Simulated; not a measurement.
# Charge state −1 of H_i (antibonding, by C) in SiC (P6_3mc), part 2 of 2

Wanted: the geometry of H_i (antibonding, by C) at charge −1 in SiC (P6_3mc), and the states that it brings. We take a cell of 108 host atoms with 1 H put in.

Plane-wave PAW DFT, r2SCAN and HSE06; relaxation and single points of a defect supercell at fixed charge in a uniform background.

So far. Step 2 (Geometry, r2SCAN): Among the atoms that came to bonding distance: Si101–Si5 2.44 Å (from 3.08); Si101–Si77 2.45 Å (from 3.08).

In doubt: a hybrid run on one k-point, which bears on gaps, levels and energies.

## 3. Geometry, HSE06

Level of this step: plane-wave PAW DFT, HSE06; relaxation of all atoms of a supercell at fixed charge in a uniform background; PAW set soft_1.

A change of functional changes the forces, most of all where a carrier localises, so the structure is relaxed again under HSE06.

The input, qm1.hrelax/input.yaml:

```yaml
crystal:
  checkpoint: "../qm1.relax.run"
  host: checkpoint
total_charge: -1
basis:
  ecutwfc: 420
  xc_grid: 2
hamiltonian:
  xc: hse06
  pseudopotentials: { kind: paw, paw: { folder: soft_1 } }
kpoints:
  mp_grid: { grid: [1, 1, 1], shift: [0.25, 0.25, 0.25] }
scf:
  occupations: { method: fixed }
  max_iter: 80
output:
  forces: true
  charged_corrections:
    epsilon: [7.09, 7.09, 7.35]
    static_epsilon: [10.43, 10.43, 10.95]
    defect_position: [0.490717, 0.509283, 0.565916]
relax:
  f_tol: 0.03
  max_steps: 40
  escape_saddle: false
checkpoint:
  write: "../qm1.hrelax.run"
  compress: false
  write_wavefunctions: true
  write_every: 100000
```

Launch:

```
$ dft run input.yaml --threads 8 --pin off --max-ram 18841MiB --backend cpu --events-out ev --progress --plain --runs-dir out
```

Numbers of over 12 decimals in the logs are rounded to 6 here.

Output:

```text
[...]
Warning: kpoints.mp_grid.shift: disabling space-group detection — at a shift other than 0 and half a step a hybrid functional's run that is held to the crystal's symmetry can end above its lowest state, and by default nothing tells of it, so the full k-mesh [...]
crystal.checkpoint: the structure is that of <dir>, a `relax` run, at its step 16: its result, under r2scan at a charge of -1 e; 109 atoms read, 0 with a starting moment; this deck's functional is hse06; no density is read with it (checkpoint.read); [...]
exact exchange: scf.exx.singularity resolves to wigner_seitz, which cuts the screened interaction at the faces of the exchange supercell's Wigner-Seitz cell, so that each pair interacts once, at the shortest of its separations (the periodic images that this [...]
[...]
davidson cushion auto → on  (no smearing: the cushion is to keep the highest requested band from converging to the state above it; pin scf.eigensolver.cushion to override)
Crystal: 109 atoms, lattice volume = 1116.095 Å³
Basis set: ecut = 420 eV, 21747 PW (Γ), exchange–correlation on 128×128×216 points (8 copies of the dense FFT grid, shifted against one another)
Bands: 326, of which v1, the nominal top of the filled ones, is band 217 counted from 1 (216 counted from 0)
Symmetry: 1 space group operations
k-points: 1
[...]
SCF iter   1: F=—  HF=-47989.955048 eV  |F-HF|=—  |Δ(HF+E_count)|=         —  Δρ=1.37e-1  dr2=2.55e2  ethr=1.00e-1  ⟨swp⟩=5.0  Hψ=1290  notcnv=0
[...]
SCF iter  15: F=-47911.954168 eV  HF=-47911.954168 eV  |F-HF|=4.17e-8  |Δ(HF+E_count)|=   1.20e-8  Δρ=2.04e-6  dr2=7.58e-8  ethr=1.11e-10  ⟨swp⟩=4.0  Hψ=844  notcnv=0
SCF 1 converged in 15 iterations: F = -47911.954168 eV  dr2 = 7.58e-8
[...]
Exchange kernel: α = 0.2500, screened, ω = 0.2079 Å⁻¹, Wigner–Seitz truncation, v(0) = 889.3180 eV·Å³, q-mesh 1×1×1, nearest image of the exchange supercell L = 9.24 Å, pair-density grid 40×40×72, without the augmentation charges, whose exchange is taken in [...]
Frozen-core exchange: fock
[...]
SCF iter  10: F=-47946.414631 eV  HF=-47946.414640 eV  |F-HF|=9.04e-6  |Δ(HF+E_count)|=   4.39e-5  Δρ=1.75e-5  dr2=1.22e-5  ethr=5.04e-9  ⟨swp⟩=5.0  Hψ=1150  notcnv=0
SCF 2 stopped early in 10 iterations: F = -47946.414631 eV  dr2 = 1.22e-5
  Residual-converged pass: ⟨swp⟩=3.0  Hψ=811  notcnv=0  max |occ|·‖R‖ = 5.3e-6 eV (tolerance 6.7e-6 eV)  dr2=1.22e-5  dr2_onsite=1.08e-7  max |Δocc| = 0.0e0
hybrid outer 1: dexx = +1.483e-1 eV, tail = 7.20e-5 eV
SCF iter   1: F=—  HF=-47946.413850 eV  |F-HF|=—  |Δ(HF+E_count)|=         —  Δρ=2.27e-5  dr2=9.46e-6  ethr=8.30e-8  ⟨swp⟩=6.0  Hψ=813  notcnv=0
[...]
SCF iter   4: F=-47946.413850 eV  HF=-47946.413850 eV  |F-HF|=3.93e-8  |Δ(HF+E_count)|=   1.91e-7  Δρ=1.26e-6  dr2=5.43e-8  ethr=2.12e-10  ⟨swp⟩=4.0  Hψ=819  notcnv=0
SCF 3 converged in 4 iterations: F = -47946.413850 eV  dr2 = 5.43e-8
[...]
hybrid outer 2: dexx = +2.129e-6 eV, tail = 1.12e-7 eV, Δε = 9.53e-4 eV (about 5.02e-5 eV left of the loop's levels), ΔF = 6.03e-3 eV/Å (tail 8.86e-4)
relax step   1: F+E_penalty+E_count = -47946.41385055 eV  Δ(F+E_penalty+E_count) = +0.000e0 eV  max|allowed force component| = 1.744e-1 eV/Å  Δτ_max = 0.0000 Å  (29 SCF iters, accepted)
[...]
relax step   2: F+E_penalty+E_count = -47946.41641002 eV  Δ(F+E_penalty+E_count) = -2.559e-3 eV  max|allowed force component| = 7.667e-2 eV/Å  Δτ_max = 0.0113 Å  (12 SCF iters, dr2 threshold 1.90e-6 eV, accepted)
[...]
relax step   3: F+E_penalty+E_count = -47946.41700219 eV  Δ(F+E_penalty+E_count) = -5.922e-4 eV  max|allowed force component| = 1.370e-2 eV/Å  Δτ_max = 0.0078 Å  (12 SCF iters, accepted)
hybrid SCF converged: 2 outer / 12 inner (+0 warm-up), last move |dexx| = 9.83e-9 eV, tail = 1.13e-8 eV
Stability not checked: this state was not tested for a lower state beside it, because the functional holds exact exchange (a hybrid, or Hartree-Fock), whose exchange loop this test does not read (fock_operator; see scf.lower_state_search)
Free energy (F): -47946.417002 eV
[...]
Internal energy: -47946.417002 eV  (E = F + TS)
E sigma→0 (E₀):  -47946.417002 eV
Fermi energy:    11.265388 eV
[...]
--- Forces (eV/Å), atoms counted from 1 ---
  atom   1  Si     0.00011953    -0.00071209    -0.00082975
  atom   2  Si     0.00050113     0.00141198    -0.00049238
  [... 20 atoms left out ...]
  atom  23  C     -0.00406671     0.00016249     0.00301361
  [... 27 atoms left out ...]
  atom  51  Si    -0.00017881    -0.00181085    -0.00370172
  [... 1 atom left out ...]
  atom  53  Si     0.00452862    -0.00023794     0.00383006
  [... 3 atoms left out ...]
  atom  57  C     -0.00262178     0.00141949     0.00096268
  [... 1 atom left out ...]
  atom  59  C     -0.00046285    -0.00588403    -0.00746904
  [... 3 atoms left out ...]
  atom  63  Si     0.00190255     0.00125538    -0.00373663
  [... 1 atom left out ...]
  atom  65  Si     0.00468297     0.00203285    -0.00145666
  [... 5 atoms left out ...]
  atom  71  C     -0.01369482    -0.00824246     0.01016983
  [... 29 atoms left out ...]
  atom 101  Si     0.00360315     0.00070186    -0.00643268
  [... 7 atoms left out ...]
  atom 109  H     -0.00093514     0.00379024     0.00788865
  max |Σ_I F_I| component: 2.78e-4 eV/Å
[...]
--- Band table (eV) ---
[...]
guard bands above this table: 30 of the run's 326 bands. The solve was not asked for them (output.publish_guard_bands: true or output.eigenvalues: true publishes all)
--- Relaxed structure (3 steps of the walk, 3 accepted, 0 SCFs on fresh bases) ---
  F+E_penalty+E_count = -47946.41700219 eV   max|allowed force component| = 1.370e-2 eV/Å
  atoms:
    - { symbol: Si, position: [0.109568, 0.218907, 0.833305] }
    - { symbol: Si, position: [0.221902, 0.112689, 0.332849] }
    [... 20 atoms left out ...]
    - { symbol: C, position: [0.221710, 0.443061, 0.541422] }
    [... 27 atoms left out ...]
    - { symbol: Si, position: [0.549700, 0.434466, 0.670750] }
    [... 1 atom left out ...]
    - { symbol: Si, position: [0.326075, 0.326506, 0.500697] }
    [... 3 atoms left out ...]
    - { symbol: C, position: [0.442092, 0.550661, 0.709306] }
    [... 1 atom left out ...]
    - { symbol: C, position: [0.539814, 0.415223, 0.548276] }
    [... 3 atoms left out ...]
    - { symbol: Si, position: [0.552102, 0.773696, 0.667316] }
    [... 1 atom left out ...]
    - { symbol: Si, position: [0.332387, 0.665663, 0.500564] }
    [... 5 atoms left out ...]
    - { symbol: C, position: [0.548115, 0.778107, 0.545233] }
    [... 29 atoms left out ...]
    - { symbol: Si, position: [0.710794, 0.758634, 0.483806] }
    [... 7 atoms left out ...]
    - { symbol: H, position: [0.608467, 0.545817, 0.530223] }
```

Wall time 11 min (8 threads of Arm Neoverse V1, shared host); peak memory 3.5 GiB.

Relaxation path:

```csv
step,energy less that of the first step (eV),largest force component (eV/Å)
1,0.0000,0.1744
2,-0.0026,0.0767
3,-0.0032,0.0137
```

The atoms that moved most (Å):

```csv
atom,dx,dy,dz,length
Si101,-0.001,0.016,-0.011,0.019
H109,0.000,-0.001,0.006,0.006
```

The largest force component ends at 0.0137 eV/Å, within the tolerance of 0.03 eV/Å. The energy fell by 0.00 eV.

Neighbours of H109 at the end:

```csv
atom,distance (Å)
C59,1.080
Si101,1.841
Si51,2.302
Si89,2.369
Si53,2.413
C107,2.437
C71,2.482
C104,2.614
```

## 4. Single point

This run also reports how far each state near the gap is spread.

The input, qm1.hybq/input.yaml:

```yaml
crystal:
  checkpoint: "../qm1.hrelax.run"
  host: checkpoint
total_charge: -1
basis:
  ecutwfc: 420
  xc_grid: 2
hamiltonian:
  xc: hse06
  pseudopotentials: { kind: paw, paw: { folder: soft_1 } }
kpoints:
  mp_grid: { grid: [1, 1, 1], shift: [0.25, 0.25, 0.25] }
scf:
  occupations: { method: fixed }
  max_iter: 80
output:
  forces: true
  charged_corrections:
    epsilon: [7.09, 7.09, 7.35]
    static_epsilon: [10.43, 10.43, 10.95]
    defect_position: [0.490717, 0.509283, 0.565916]
  eigenvalues: true
  eigenstates: { localisation: true }
  populations: true
checkpoint:
  read: "../qm1.hrelax.run"
  write: "../qm1.hybq.run"
  compress: false
  write_wavefunctions: false
  write_every: 100000
```

Output:

```text
[...]
Crystal: 109 atoms, lattice volume = 1116.095 Å³
Basis set: ecut = 420 eV, 21747 PW (Γ), exchange–correlation on 128×128×216 points (8 copies of the dense FFT grid, shifted against one another)
Bands: 326, of which v1, the nominal top of the filled ones, is band 217 counted from 1 (216 counted from 0)
Symmetry: 1 space group operations
k-points: 1
[...]
Stability of the state it starts from, as read at its close in the unpolarized treatment: not read, because the functional holds exact exchange (a hybrid, or Hartree-Fock), whose exchange loop this test does not read (fock_operator)
[...]
Frozen-core exchange: fock
[...]
SCF iter   2: F=-47946.417002 eV  HF=-47946.417002 eV  |F-HF|=3.14e-9  |Δ(HF+E_count)|=  9.75e-10  Δρ=4.27e-7  dr2=3.97e-9  ethr=2.04e-12 (applied; sched 1.27e-12)  ⟨swp⟩=4.0  Hψ=825  notcnv=0
SCF 1 converged in 2 iterations: F = -47946.417002 eV  dr2 = 3.97e-9
[...]
[... 5 atoms left out ...]
  atom  71  C     -0.01375756    -0.00827530     0.01023967
  [... 29 atoms left out ...]
  atom 101  Si     0.00359467     0.00082304    -0.00647361
  [... 7 atoms left out ...]
  atom 109  H     -0.00093802     0.00378630     0.00790267
  max |Σ_I F_I| component: 4.15e-5 eV/Å
[...]
F Makov-Payne    = n/a  (the rows are of the electrons' constant alone; dft place-levels tells what screens the charge)
[...]
--- Band table (eV) ---
[...]
--- Löwdin populations: 109 sites ---
  site symbol       q [e]
     0     Si      2.9654
     1     Si      2.9682
  [... 20 atoms left out ...]
    22      C      4.9575
  [... 27 atoms left out ...]
    50     Si      2.9624
  [... 1 atom left out ...]
    52     Si      2.9628
  [... 3 atoms left out ...]
    56      C      4.9573
  [... 1 atom left out ...]
    58      C      4.8894
  [... 3 atoms left out ...]
    62     Si      2.9743
  [... 1 atom left out ...]
    64     Si      2.9598
  [... 5 atoms left out ...]
    70      C      4.9600
  [... 29 atoms left out ...]
   100     Si      3.3309
  [... 7 atoms left out ...]
   108      H      0.8490
  spilling = 0.010334 (of n_electrons = 434.000000)
[key lines of the parts left out:]
Free energy (F): -47946.417002 eV
Fermi energy:    11.265396 eV
```

Run time: 2.9 min. Hardware: 8 threads; peak memory 3.8 GiB; 21 min of CPU time.

From eigenstates.tsv, first k-point; energies on the run's zero. The participation number counts the atoms that a state is spread over, of 109; bands count from 0.

```csv
spin,band,energy (eV),occupation,participation,largest share on,share
both,211,8.240,2.00,69.4,C11,0.04
both,212,8.352,2.00,75.0,C105,0.03
both,213,8.396,2.00,70.6,C11,0.03
both,214,8.455,2.00,68.2,C47,0.05
both,215,8.614,2.00,72.4,C47,0.03
both,216,11.265,2.00,14.1,Si101,0.22
both,217,12.269,0.00,76.8,Si88,0.02
both,218,12.338,0.00,63.6,Si16,0.03
both,219,12.672,0.00,76.2,Si75,0.03
both,220,12.771,0.00,92.4,Si27,0.02
both,221,13.028,0.00,93.1,Si101,0.03
```

Under HSE06 at one point at (¼, ¼, ¼), the highest filled state is spread over 14 of 109 atoms, and the lowest empty one, 1.00 eV above it, is spread over 77 of 109 atoms.

Valence electrons by atom (Löwdin), nearest atoms first, with the excess over far atoms of the same element, which can also hold differences between inequivalent host sites (the log counts sites from 0):

```csv
atom,distance from the centre (Å),electrons,excess
H109,1.10,0.849,-
C59,1.19,4.889,-0.069
Si53,1.89,2.963,-0.010
Si51,1.91,2.962,-0.011
C23,2.27,4.958,-0.001
C57,2.28,4.957,-0.001
C71,2.29,4.960,0.001
Si101,2.51,3.331,0.358
```

## 5. What came out

| Item | Value |
| --- | --- |
| charge | −1 |
| total moment | none, the run has no spin polarisation |
| energy gained in the first finished relaxation of this state as set up | 4.69 eV, from the start as set up |
| largest displacement from the places given at the start (HSE06) | 1.12 Å, counted against the far atoms |
| neighbours of H109 (HSE06) | C 1.08, Si 1.84, Si 2.30, Si 2.37, Si 2.41, C 2.44, C 2.48 Å |
| highest filled state at the first k-point | spread over 14 of 109 atoms |
| lowest empty state at the first k-point | 1.00 eV above it, spread over 77 of 109 atoms |

At charge −1 the cell relaxes by 4.69 eV from its start (a figure that depends in part on that start) in its first finished relaxation; after the last one (HSE06) atoms stand up to 1.12 Å from the places given at the start; at the first k-point the highest filled state is spread over 14 of 109 atoms and the lowest empty one lies 1.00 eV above it. The energy fell by 4.695 eV from the randomly displaced start; against the sites as typed, H109 ends farthest off, by 1.11 Å, once the mean shift is taken out. H109 ends 1.11 Å from where it was put, so the defect's name tells the start alone. Under HSE06, from the first step to the last the energy fell by 0.003 eV, and the largest move was 0.019 Å (Si101). Keep in mind: one k-point off the zone centre stands for the whole zone.

[Logs are printed without paths, hosts, clocks, repeated set-up lines and the standing remarks that a program may print on its own settings, such as how far it seeks lower states.]

[Hosts, paths, dates, database ids (printed as entryN), source tags and the programs' standing remarks are cut or masked in the printed files.]

[A defect's name tells the site on which it was built; relaxed atoms can leave that site.]

[For some hosts the program warned that the k-mesh of the response run may be too coarse for force constants and the static dielectric constant; such warnings are not shown here.]
